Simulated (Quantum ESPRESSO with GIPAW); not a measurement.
# Strain and the 91Zr shielding in ZrO2

GIPAW runs (PBEsol, plane-wave PAW from pslibrary 1.0.0 recipes, cutoffs 55 and 330 Ry, one 5×5×4 mesh for all shielding runs; Quantum ESPRESSO with GIPAW, a patched development version; no spin-orbit coupling, no macroscopic shape term) on ZrO2, space group P4_2/nmc before straining. The cell below is strained equally along all axes, and the atoms are relaxed in pw.x at each strain, zero included.

```
Zr O
1.0
     3.59610    0.00000    0.00000
     0.00000    3.59610    0.00000
     0.00000    0.00000    5.17700
Zr O
2 4
Direct
  0.50000 0.50000 0.50000
  0.00000 0.00000 0.00000
  0.50000 0.00000 0.79911
  0.50000 0.00000 0.29911
  0.00000 0.50000 0.70089
  0.00000 0.50000 0.20089
```

The cell is an entry of the Crystallography Open Database; it need not be the form that is stable at ambient conditions.

The bonds are those of Zr (atom 1; ZrO8). One row is withheld.

| strain (%) | mean bond (Å) | σ_iso Zr (ppm) | σ_iso O (ppm) | span Zr (ppm) |
| --- | --- | --- | --- | --- |
| -2 | 2.1763 | 1751.42 | -180.33 | 99.0 |
| -1.5 | 2.1883 | 1730.05 | -181.17 | 116.6 |
| -1 | 2.2005 | 1709.24 | -182.34 | 134.7 |
| 0 | 2.2250 | 1669.53 | -185.65 | 172.4 |
| +0.5 | 2.2374 | ? | ? | ? |
| +1 | 2.2499 | 1633.20 | -190.36 | 210.4 |
| +2 | 2.2750 | 1600.11 | -196.32 | 248.8 |

**Task.** Fit σ_iso of Zr against strain, judge whether a straight line is enough, and predict the withheld row at +0.5 %.

1. With n = 6: Σx = -1.500, Σy = 10093.55, Σx² = 12.2500, Σxy = -2973.735.

2. Slope b = (nΣxy − ΣxΣy)/(nΣx² − (Σx)²) = -37.92 ppm per %, intercept a = (Σy − bΣx)/n = 1672.78 ppm.

3. Residuals (run less line), in the order of the table: +2.79, +0.39, -1.46, -3.25, -1.65, +3.18 ppm. They bend in one sense; the largest is 2.1 % of the range of σ, so a quadratic term is needed: σ = 1669.64 − 37.883 x + 1.542 x², with residuals of 0.18 ppm or less.

4. At +0.5 % (inside the fitted range) the line gives 1653.82 ppm and the parabola 1651.08 ppm.

5. The run gives:

| strain (%) | mean bond (Å) | σ_iso Zr (ppm) | σ_iso O (ppm) | span Zr (ppm) |
| --- | --- | --- | --- | --- |
| +0.5 | 2.2374 | 1651.04 | -187.88 | 191.1 |

Prediction less run: the line misses by +2.78 ppm, the parabola by +0.04 ppm. By the parabola, a strain of +1 % changes σ of Zr by -36.34 ppm and one of −1 % by +39.43 ppm; the mean slope is -37.92 ppm per %, or 15 ppm for 0.01 Å of mean bond length. The shift moves the opposite way, scaled by the slope of a reference line. Over the table σ of O goes from -180.33 to -196.32 ppm. Zero strain is the database's lattice with relaxed atoms, not this functional's rest cell, and neither cutoff nor mesh was tested for the slopes. The omitted shape term, common to all sites, changes with strain too. This build of gipaw.x prints that it is not audited and that its numbers are no references by themselves. The relaxations ran on cheaper settings and stop at small residual forces, which adds noise that small residuals can't be told from. 91Zr is quadrupolar, so a real line also moves with the field gradient, which is not computed here. pw.x warned of eigenvalues not converged in some cycles of these runs, which then met the threshold.

Wall times in the study that this comes from, which may hold more runs than are used here (PBEsol, ZrO2, 6 atoms, k-mesh 5×5×4, cutoff 55 Ry), all on 4 MPI ranks of Arm Neoverse V2, shared host:

| program | run | runs | wall time |
| --- | --- | --- | --- |
| Quantum ESPRESSO's pw.x | SCF | 7 | 34 to 48 s each |
| Quantum ESPRESSO's gipaw.x | NMR shieldings | 7 | 2.3 to 3.6 min each |

Each time is that of one step. Some steps read the files of earlier runs, which need not all be listed here.

[Banner, clock, file and message-heading lines were taken out of the pw.x and gipaw.x logs.]

[Logs are printed without paths, hosts, clocks, repeated set-up lines and the standing remarks that a program may print on its own settings, such as how far it seeks lower states.]

[Hosts, paths, dates, database ids (printed as entryN), source tags and the programs' standing remarks are cut or masked in the printed files.]

[This study's Quantum ESPRESSO runs used a patched development version (8.0dev).]
